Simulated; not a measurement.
# The substitutional impurity Ca_La in LaVO4 (I4_1/amd) at charge 0, part 2 of 2

Aim: the structure, spin and electronic states of Ca_La in LaVO4 (I4_1/amd) with charge 0. The model is a cell of 24 host atoms with 1 La taken out and 1 Ca put in.

Plane-wave PAW DFT, LDA; relaxation and single points of a defect supercell.

So far: Starting point; Relaxing the atoms, LDA.

## (3) Single point

Level of this step: plane-wave PAW DFT, LDA; single point of a neutral defect supercell on the structure relaxed with LDA; PAW set soft_1.

The relaxed structure is kept and the sampling changed to a 2×2×2 shifted mesh. This run also reports how far each state near the gap is spread, and the spin density at the nuclei.

The sampling is now a 2×2×2 shifted mesh.

Input file q0_M1.point/input.yaml:

```yaml
crystal:
  checkpoint: "../q0_M1.relax.run"
  host: checkpoint
basis:
  ecutwfc: 420
  xc_grid: 2
hamiltonian:
  xc: lda
  pseudopotentials: { kind: paw, paw: { folder: soft_1 }, xc_functional: pbe }
kpoints:
  mp_grid: { grid: [2, 2, 2], shift: [0.5, 0.5, 0.5] }
magnetization:
  spin_polarized: true
  initial_magnetization: 1
  spin_locking: { lock_magnetization: hard }
scf:
  occupations: { method: fermi_dirac, width: 0.01 }
  max_iter: 80
output:
  forces: true
  eigenvalues: true
  charged_corrections:
    epsilon: [3.93, 3.93, 4.89]
    static_epsilon: [10.92, 10.92, 15.62]
    defect_position: [0.5, 0.5, 0.5]
  eigenstates: { localisation: true }
  populations: true
  efg: {}
  band_densities: [{ bands: [v1, v1] }, { bands: [c1, c1] }]
  write_density: true
  write_potential: true
  volumetric_format: npy
checkpoint:
  write: "../q0_M1.point.run"
  compress: false
  write_wavefunctions: false
  write_every: 100000
```

Command:

```bash
$ dft run input.yaml --threads 8 --pin off --max-ram 15073MiB --backend cpu --events-out ev --progress --plain --runs-dir out
```

Numbers of over 12 decimals in the logs are rounded to 6 here.

Output:

```text
[...]
Warning: where an SCF of this run starts from atoms to list the orders of its open shells, La (sites 0, 2, 3, from 0) starts with 0.12 μB on its 4f shell, in the place of the 0.04 μB that the deck gives it: an open f shell starts with all that it can hold by [...]
crystal.checkpoint: the structure is that of <dir>, a `relax` run, at its step 6: its result, under lda at a charge of 0 e; 24 atoms read, 0 with a starting moment; no density is read with it (checkpoint.read); crystal.structure_sha256 for this input is
La: projections on atomic orbitals take those of the free atom [Kr 4d10] 4f0 5s2 5p6 5d1 6s2, of charge +0.00 (hamiltonian.pseudopotentials.projection_atoms); the dataset's partial waves leave at most 1.9e-5 of an orbital's norm unspanned inside its sphere
La: output.efg is read without spin–orbit coupling, which moves field gradients at and beside such atoms by some per cent and up to a factor of two; PAW files take it under magnetization.noncollinear and magnetization.spin_orbit
[...]
Crystal: 24 atoms, lattice volume = 348.449 Å³
Basis set: ecut = 420 eV, 6893 PW (Γ), exchange–correlation on 100×100×90 points (8 copies of the dense FFT grid, shifted against one another)
Bands: 120, of which v1, the nominal top of the filled ones, is band 96 counted from 1 (95 counted from 0)
Symmetry: 1 space group operations
[...]
k-points: 4 of 8 (time reversal used)
[...]
Starting moments: Σ|m| = 1 μB on 24 of 24 sites
[...]
SCF iter   1: F=—  HF=-40332.760389 eV  |F-HF|=—  |Δ(HF+E_count)|=         —  Δρ=4.73e-2 (↑4.00e-2 ↓4.73e-2)  dr2=4.50e1  dr2_m=9.73e-2  M=1.000 μB ∫|m|=1.048 μB  β_m=0.30  ethr=3.10e-3  ⟨swp⟩=7.0  Hψ=3560  notcnv=0
[...]
SCF iter  15: F=-40356.302933 eV  HF=-40356.302933 eV  |F-HF|=4.45e-9  |Δ(HF+E_count)|=   4.47e-9  Δρ=7.51e-7 (↑5.73e-7 ↓7.51e-7)  dr2=5.97e-9  dr2_m=1.48e-10  M=1.000 μB ∫|m|=1.280 μB  ethr=1.10e-11  ⟨swp⟩=20.0  Hψ=7652  notcnv=0
SCF 1 converged in 15 iterations: F = -40356.302933 eV  dr2 = 5.97e-9
[...]
SCF converged after 15 iterations
[...]
Magnetization: 1.0000 μB (96.0000 up, 95.0000 down)
Absolute magnetization: 1.2803 μB (∫|ρ↑−ρ↓|, with the PAW one-centre terms)
[...]
Per-site moments (μB) at R_I (Å): [(-0.00158687, 0.996499), (-0.00194348, 0.996048), (-0.00214181, 0.997316), [... 21 left out ...]
Free energy (F): -40356.302933 eV
[...]
Internal energy: -40356.301298 eV  (E = F + TS)
E sigma→0 (E₀):  -40356.302116 eV
Entropy (-TS):   -0.001635 eV (-0.068 meV/atom)
Fermi energy:    5.251341 (↑ 6.970948, ↓ 5.251341) eV
[...]
--- Forces (eV/Å), atoms counted from 1 ---
  atom   1  La     0.02143087    -0.01386042     0.00093609
  atom   2  Ca     0.00448742    -0.00754059     0.00041638
  [... 5 atoms left out ...]
  atom   8  V      0.06546545    -0.05835521    -0.00333365
  [... 1 atom left out ...]
  atom  10  O     -0.05376971     0.01781980    -0.01882028
  [... 1 atom left out ...]
  atom  12  O      0.02507206     0.00280150     0.01775365
  atom  13  O      0.02040837    -0.02071026    -0.01540581
  [... 2 atoms left out ...]
  atom  16  O     -0.00847748     0.03921126     0.02160893
  [... 1 atom left out ...]
  atom  18  O     -0.03529636     0.01282298    -0.02020308
  [... 1 atom left out ...]
  atom  20  O      0.02550403    -0.01975342     0.01433265
  [... 1 atom left out ...]
  atom  22  O      0.00421425    -0.02995031    -0.02709846
  atom  23  O     -0.02191844     0.05218310     0.02649655
  [... 1 atom left out ...]
  max |Σ_I F_I| component: 4.96e-6 eV/Å
--- PAW observables at the nuclei: V_zz in 10²¹ V/m², potentials from the cell's mean, atoms counted from 1 ---
  [... 2 lines on atoms farther from the defect left out ...]
  atom   2  Ca V_zz =    +0.873826   η = 0.0727   by run symmetry: allowed
            electrostatic potential = -2215.709171 V   contact ρ = 41375.126694 e/Å³   contact ρ_s (e/Å³): all electrons -0.026434, valence -0.028419
  [... 10 lines on atoms farther from the defect left out ...]
  atom   8  V  V_zz =    -4.103973   η = 0.1002   by run symmetry: allowed
[...]
atom  10  O  V_zz =    +2.226167   η = 0.8270   by run symmetry: allowed
[...]
atom  12  O  V_zz =    -1.045519   η = 0.8977   by run symmetry: allowed
[...]
atom  13  O  V_zz =    -1.029274   η = 0.8644   by run symmetry: allowed
[...]
atom  16  O  V_zz =    +2.303075   η = 0.8309   by run symmetry: allowed
[...]
atom  18  O  V_zz =    +2.295567   η = 0.8382   by run symmetry: allowed
[...]
atom  20  O  V_zz =    -1.028549   η = 0.8671   by run symmetry: allowed
[...]
atom  22  O  V_zz =    -1.043027   η = 0.8968   by run symmetry: allowed
[...]
atom  23  O  V_zz =    +2.237598   η = 0.8211   by run symmetry: allowed
[...]
--- Band table (eV; the first three rows and the last of 8) ---
[...]
[... further k-points left out ...]
--- Löwdin populations: 24 sites ---
  site symbol       q [e]    m [muB]
     0     La     10.1558    -0.0079
     1     Ca      8.2845    -0.0014
  [... 5 atoms left out ...]
     7      V     11.6091    -0.0575
  [... 1 atom left out ...]
     9      O      6.5991     0.1273
  [... 1 atom left out ...]
    11      O      6.6312     0.0723
    12      O      6.6320     0.0715
  [... 2 atoms left out ...]
    15      O      6.5996     0.1291
  [... 1 atom left out ...]
    17      O      6.6005     0.1285
  [... 1 atom left out ...]
    19      O      6.6319     0.0716
  [... 1 atom left out ...]
    21      O      6.6312     0.0724
    22      O      6.5983     0.1276
  [... 1 atom left out ...]
  spilling = 0.004064 (of n_electrons = 191.000000)
--- Band densities, each state counted as filled ---
  window                                       electrons  max residual (eV)  cut levels
  bands: [v1, v1]                    1.000000 + 1.000000             2.9e-7           0
  bands: [c1, c1]                    1.000000 + 1.000000             5.8e-5           0
```

Elapsed: 16 s, on 8 threads of Arm Neoverse V2, shared host; peak memory 1.8 GiB; 1.9 min of CPU time.

Under LDA at a 2×2×2 shifted mesh the largest force component on this structure is 0.07 eV/Å.

States next to the filling edge at the first k-point, on the run's own zero (eigenstates.tsv). The participation number counts the atoms that a state is spread over, of 24; bands count from 0.

```csv
spin,band,energy (eV),occupation,participation,largest share on,share
down,89,4.851,1.00,16.1,O14,0.09
down,90,4.991,1.00,11.8,O12,0.14
down,91,5.013,1.00,14.1,O9,0.09
down,92,5.035,1.00,14.2,O13,0.11
down,93,5.188,1.00,9.6,O16,0.18
down,94,5.205,0.99,9.8,O23,0.16
down,95,5.296,0.01,13.5,O10,0.11
down,96,8.838,0.00,7.3,V7,0.30
down,97,9.172,0.00,3.1,V7,0.55
down,98,9.255,0.00,8.6,V7,0.23
down,99,9.306,0.00,6.2,V6,0.27
up,90,4.859,1.00,15.6,O11,0.09
up,91,4.920,1.00,14.9,O17,0.09
up,92,4.934,1.00,14.6,O9,0.10
up,93,5.049,1.00,11.5,O16,0.15
up,94,5.073,1.00,11.0,O23,0.14
up,95,5.112,1.00,15.8,O10,0.09
up,96,8.834,0.00,7.3,V7,0.30
up,97,9.169,0.00,3.2,V7,0.54
up,98,9.240,0.00,8.1,V7,0.25
up,99,9.299,0.00,6.0,V6,0.28
up,100,9.335,0.00,6.5,V5,0.26
```

Under LDA at the first k-point of a 2×2×2 shifted mesh, the highest filled state is spin down, spread over 10 of 24 atoms, and the lowest empty one, 0.09 eV above it, is spin down, spread over 14 of 24 atoms.

Valence electrons by atom (Löwdin), nearest atoms first, with the excess over far atoms of the same element, which can also hold differences between inequivalent host sites (the log counts sites from 0):

```csv
atom,distance from the centre (Å),electrons,excess
Ca2,0.01,8.284,-
O12,2.41,6.631,0.114
O22,2.42,6.631,0.114
O20,2.42,6.632,0.115
O13,2.42,6.632,0.115
O18,2.52,6.600,0.083
O16,2.53,6.600,0.082
O23,2.54,6.598,0.081
```

The largest moments in the atoms' spheres: O16 0.10, O18 0.10, O23 0.10, O10 0.10, O22 0.05, O12 0.05 μB.

Isotropic hyperfine couplings from the contact spin densities (Fermi contact term with core polarisation, no dipolar part), the largest:

```csv
atom,isotope,distance from the centre (Å),contact spin density (e/Å³),A (MHz)
V8,51V,3.22,-0.111,-19.4
V6,51V,4.01,-0.0586,-10.2
V5,51V,4.01,-0.0585,-10.2
La4,139La,4.00,-0.0731,-6.9
La3,139La,4.00,-0.0729,-6.9
La1,139La,6.10,-0.0694,-6.5
V7,51V,5.19,-0.0248,-4.3
O16,17O,2.53,0.0282,-2.5
O23,17O,2.54,0.0282,-2.5
O18,17O,2.52,0.0281,-2.5
```

Spin density in the ac plane at fractional y = 0.500, through the centre, with atoms of Ca and La and V and O within 0.45 Å of it.

Ten even steps from '0' (-0.05 e/Å³) to '9' (0.15 e/Å³), each cell a mean:
```
222222222101122222222
222222222211222222222
222222222222222222222
112222222222222222221
112222222222222222221
122222222222222222221
222452222222222235322
222552222222222236322
222322222222222223222
222222222222222222222
222222222222222222222
222222222222222222222
222222222222222222222
222222332222233322222
222223783222249522222
222223652222236422222
222222222111222222222
222222222100122222222
```
Columns run along a (7.4 Å), rows up along c (6.4 Å). Atoms in or near the plane, at fractional coordinates: Ca at (0.50, 0.50), La at (0.00, 0.25), V at (0.00, 0.75), V at (0.50, 0.00), O at (0.82, 0.59), O at (0.18, 0.59), O at (0.68, 0.17), O at (0.32, 0.16).

Electrostatic potential energy in the ac plane at fractional y = 0.500, through the centre, with atoms of Ca and La and V and O within 0.45 Å of it. With pseudopotentials it is smooth inside the atoms' cores, unlike the true potential.

Ten even steps from '0' (-39 eV) to '9' (12 eV), each cell a mean:
```
999999984100279999999
678999997322589999987
136999999877899999852
014899999999999999720
103899999999999999620
014558999888999974531
463114998655789720155
884004886200479720168
997337985000179853589
888889985100279998888
457899997423689999875
125899999877899998631
522699889999998998513
622686336999842488514
214784003888710168621
346894113544521279853
778998555101355799987
999999984010169999999
```
Columns run along a (7.4 Å; values clipped at the 3rd and 97th percentile), rows up along c (6.4 Å). Atoms in or near the plane, at fractional coordinates: Ca at (0.50, 0.50), La at (0.00, 0.25), V at (0.00, 0.75), V at (0.50, 0.00), O at (0.82, 0.59), O at (0.18, 0.59), O at (0.68, 0.17), O at (0.32, 0.16).

Valence density in the ac plane at fractional y = 0.500, through the centre, with atoms of Ca and La and V and O within 0.45 Å of it. It is the smooth field of the valence electrons, not physical close to the nuclei.

Ten steps, logarithmic in the rise over the least value, from '0' (0 e/Å³) to '9' (14 e/Å³), each cell a mean:
```
110000014799621000011
321000002566310000012
752000001232100000146
984110000111100001268
985321000011000123369
865554200111001245557
446886311344212478754
236886313677522478752
124664224788632356532
222332114677521133322
432211002565410011234
554211111222111111345
554312332111234322355
555335665211367642455
554236886322478752345
443236776454578742234
221124555688555421112
110001234899732210001
```
Columns run along a (7.4 Å), rows up along c (6.4 Å). Atoms in or near the plane, at fractional coordinates: Ca at (0.50, 0.50), La at (0.00, 0.25), V at (0.00, 0.75), V at (0.50, 0.00), O at (0.82, 0.59), O at (0.18, 0.59), O at (0.68, 0.17), O at (0.32, 0.16).

## (4) Single point

The energy is taken again at a 2×2×2 shifted mesh, on the same structure.

q0_M1.s4/input.yaml, as its differences from q0_M1.point/input.yaml of step 3:

```diff
@@ -18,2 +18,3 @@
   max_iter: 80
+  eigensolver: { kind: davidson }
 output:
@@ -25,11 +26,4 @@
     defect_position: [0.5, 0.5, 0.5]
-  eigenstates: { localisation: true }
-  populations: true
-  efg: {}
-  band_densities: [{ bands: [v1, v1] }, { bands: [c1, c1] }]
-  write_density: true
-  write_potential: true
-  volumetric_format: npy
 checkpoint:
-  write: "../q0_M1.point.run"
+  write: "../q0_M1.s4.run"
   compress: false
```

Output:

```text
[...]
Crystal: 24 atoms, lattice volume = 348.449 Å³
Basis set: ecut = 420 eV, 6893 PW (Γ), exchange–correlation on 100×100×90 points (8 copies of the dense FFT grid, shifted against one another)
Bands: 120, of which v1, the nominal top of the filled ones, is band 96 counted from 1 (95 counted from 0)
Symmetry: 1 space group operations
[...]
k-points: 4 of 8 (time reversal used)
[...]
Starting moments: Σ|m| = 1 μB on 24 of 24 sites
[...]
iter 1 solved again at ethr=2.36e-2 eV; its pass at ethr=1.00e-1 eV (dr2=4.50e1 eV) is discarded
[...]
SCF iter  16: F=-40356.302933 eV  HF=-40356.302933 eV  |F-HF|=4.06e-9  |Δ(HF+E_count)|=  5.02e-10  Δρ=8.67e-7 (↑3.72e-7 ↓8.67e-7)  dr2=4.75e-9  dr2_m=4.11e-10  M=1.000 μB ∫|m|=1.280 μB  ethr=3.47e-12 (applied; sched 2.07e-12)  ⟨swp⟩=4.0  Hψ=2136  notcnv=0
[...]
--- Forces (eV/Å), atoms counted from 1 ---
  atom   1  La     0.02143420    -0.01386819     0.00093661
  atom   2  Ca     0.00448530    -0.00753718     0.00041592
  [... 5 atoms left out ...]
  atom   8  V      0.06544810    -0.05833533    -0.00333334
  [... 1 atom left out ...]
  atom  10  O     -0.05376922     0.01780741    -0.01881108
  [... 1 atom left out ...]
  atom  12  O      0.02505739     0.00279996     0.01774232
  atom  13  O      0.02042455    -0.02071157    -0.01541682
  [... 2 atoms left out ...]
  atom  16  O     -0.00847635     0.03922089     0.02161928
  [... 1 atom left out ...]
  atom  18  O     -0.03530425     0.01282101    -0.02021178
  [... 1 atom left out ...]
  atom  20  O      0.02550456    -0.01976824     0.01434228
  [... 1 atom left out ...]
  atom  22  O      0.00421483    -0.02993713    -0.02708784
  atom  23  O     -0.02190496     0.05218151     0.02648535
  [... 1 atom left out ...]
  max |Σ_I F_I| component: 1.29e-5 eV/Å
--- Band table (eV; the first three rows and the last of 8) ---
[...]
[... further k-points left out ...]
[key lines of the parts left out:]
SCF converged after 16 iterations
Magnetization: 1.0000 μB (96.0000 up, 95.0000 down)
Free energy (F): -40356.302933 eV
Fermi energy:    5.251335 (↑ 6.970957, ↓ 5.251335) eV
```

It took 21 s on 8 threads; peak memory 1.8 GiB.

Under LDA at a 2×2×2 shifted mesh the largest force component on this structure is 0.07 eV/Å. Filled and empty levels lie 0.08 eV apart.

The largest moments in the atoms' spheres: O16 0.10, O18 0.10, O23 0.10, O10 0.10, O22 0.05, O12 0.05 μB.

## (5) Single point

The energy is taken again at a 2×2×2 shifted mesh, on the same structure.

q0_M1.s5/input.yaml, as its differences from q0_M1.s4/input.yaml of step 4:

```diff
@@ -18,3 +18,3 @@
   max_iter: 80
-  eigensolver: { kind: davidson }
+  mixing: { algorithm: broyden }
 output:
@@ -27,3 +27,3 @@
 checkpoint:
-  write: "../q0_M1.s4.run"
+  write: "../q0_M1.s5.run"
   compress: false
```

Output:

```text
[...]
Warning: This run holds its total moment fixed (magnetization.spin_locking.lock_magnetization: hard) and mixes its density by anderson or broyden (scf.mixing.algorithm, typed or taken by auto). [...]
[...]
Crystal: 24 atoms, lattice volume = 348.449 Å³
Basis set: ecut = 420 eV, 6893 PW (Γ), exchange–correlation on 100×100×90 points (8 copies of the dense FFT grid, shifted against one another)
Bands: 120, of which v1, the nominal top of the filled ones, is band 96 counted from 1 (95 counted from 0)
Symmetry: 1 space group operations
[...]
k-points: 4 of 8 (time reversal used)
[...]
Starting moments: Σ|m| = 1 μB on 24 of 24 sites
[...]
--- Forces (eV/Å), atoms counted from 1 ---
  atom   1  La     0.02142781    -0.01385756     0.00093611
  atom   2  Ca     0.00448995    -0.00754234     0.00041639
  [... 5 atoms left out ...]
  atom   8  V      0.06546980    -0.05836503    -0.00333363
  [... 1 atom left out ...]
  atom  10  O     -0.05377058     0.01781309    -0.01881457
  [... 1 atom left out ...]
  atom  12  O      0.02506318     0.00280185     0.01775206
  atom  13  O      0.02041776    -0.02070992    -0.01540855
  [... 2 atoms left out ...]
  atom  16  O     -0.00847824     0.03921950     0.02161356
  [... 1 atom left out ...]
  atom  18  O     -0.03530218     0.01282370    -0.02020502
  [... 1 atom left out ...]
  atom  20  O      0.02550380    -0.01976193     0.01433454
  [... 1 atom left out ...]
  atom  22  O      0.00421399    -0.02994131    -0.02709693
  atom  23  O     -0.02190913     0.05218396     0.02648817
  [... 1 atom left out ...]
  max |Σ_I F_I| component: 1.38e-6 eV/Å
--- Band table (eV; the first three rows and the last of 8) ---
[...]
[... further k-points left out ...]
[key lines of the parts left out:]
SCF converged after 20 iterations
Magnetization: 1.0000 μB (96.0000 up, 95.0000 down)
Free energy (F): -40356.302933 eV
Fermi energy:    5.251342 (↑ 6.970958, ↓ 5.251342) eV
```

Run time: 17 s. Hardware: 8 threads; peak memory 1.7 GiB; 2 min of CPU time.

Under LDA at a 2×2×2 shifted mesh the largest force component on this structure is 0.07 eV/Å. Filled and empty levels lie 0.08 eV apart.

The largest moments in the atoms' spheres: O16 0.10, O18 0.10, O23 0.10, O10 0.10, O22 0.05, O12 0.05 μB.

## (6) A series in threads

q0_M1.s0/input.yaml, as its differences from q0_M1.s5/input.yaml of step 5:

```diff
@@ -18,3 +18,2 @@
   max_iter: 80
-  mixing: { algorithm: broyden }
 output:
@@ -27,3 +26,3 @@
 checkpoint:
-  write: "../q0_M1.s5.run"
+  write: "../q0_M1.s0.run"
   compress: false
```

Single points on the same structure, on Arm Neoverse V2, shared host:

```csv
setting,threads,energy less the last (eV),largest force (eV/Å),SCF cycles,time,peak memory (GiB)
1,1,0.0000,0.065,15,90 s,0.85
2,2,0.0000,0.065,15,47 s,0.87
4,4,0.0000,0.065,15,25 s,1.1
8,8,0.0000,0.065,15,14 s,1.7
```

From the caveats of place-levels on the LDA run of this state at a 2×2×2 shifted mesh, each cut to its opening words:

- charge 0 (1 μB): its alignment with the host at atomic sites is doubtful: the mean over the far sites moves by -0.0827 eV from their farther parts to their nearer, more than [...]
- charge 0 (1 μB): its displacements don't fall off away from the defect: farther atoms stand 0.017 Å off the host's places
- charge 0 (1 μB): flagged: seeded moment not kept

## (7) Summary of results

| Quantity | Value |
| --- | --- |
| charge | 0 |
| total moment | 1.00 μB, locked in the input |
| energy gained in the first finished relaxation of this state as set up | 0.17 eV, from the randomly displaced start |
| largest displacement from the ideal sites | 0.04 Å |
| neighbours of Ca2 | O 2.41, O 2.42, O 2.42, O 2.42, O 2.52, O 2.53, O 2.54, O 2.54 Å |
| move of Ca2 off its site | 0.01 Å |
| highest filled state at the first k-point | spin down, spread over 10 of 24 atoms |
| lowest empty state at the first k-point | 0.09 eV above it, spin down, spread over 14 of 24 atoms |
| largest moment in an atom's sphere | 0.10 μB on O16; 3 others come within a tenth of that |
| largest moment in an atom's sphere | 0.10 μB on O16; 3 others come within a tenth of that |
| largest moment in an atom's sphere | 0.10 μB on O16; 3 others come within a tenth of that |

What this shows: At charge 0 the cell relaxes by 0.17 eV from its start (a figure that depends in part on that start) in its first finished relaxation; after the last one (LDA) atoms stand up to 0.04 Å from the ideal sites; at the first k-point the highest filled state is spread over 10 of 24 atoms and the lowest empty one lies 0.09 eV above it. place-levels (LDA) holds charge 0 at 1 μB, and puts (0/−1) at 0.16 eV above the valence top, with a gap of 3.02 eV. The energy fell by 0.167 eV from the randomly displaced start; against the sites as typed, O20 ends farthest off, by 0.04 Å, once the mean shift is taken out. Under LDA the spin or a carrier reads as spread out; as far as it is, those hyperfine couplings shrink as the cell grows and aren't those of a centre alone. What this leaves open: the images are only 6.4 Å apart; LDA makes the gap too small and tends to spread out bound carriers; spin–orbit coupling, which can matter with heavy atoms, is left out.

[Logs are printed without paths, hosts, clocks, repeated set-up lines and the standing remarks that a program may print on its own settings, such as how far it seeks lower states.]

[Hosts, paths, dates, database ids (printed as entryN), source tags and the programs' standing remarks are cut or masked in the printed files.]

[A defect's name tells the site on which it was built; relaxed atoms can leave that site.]

[For some hosts the program warned that the k-mesh of the response run may be too coarse for force constants and the static dielectric constant; such warnings are not shown here.]
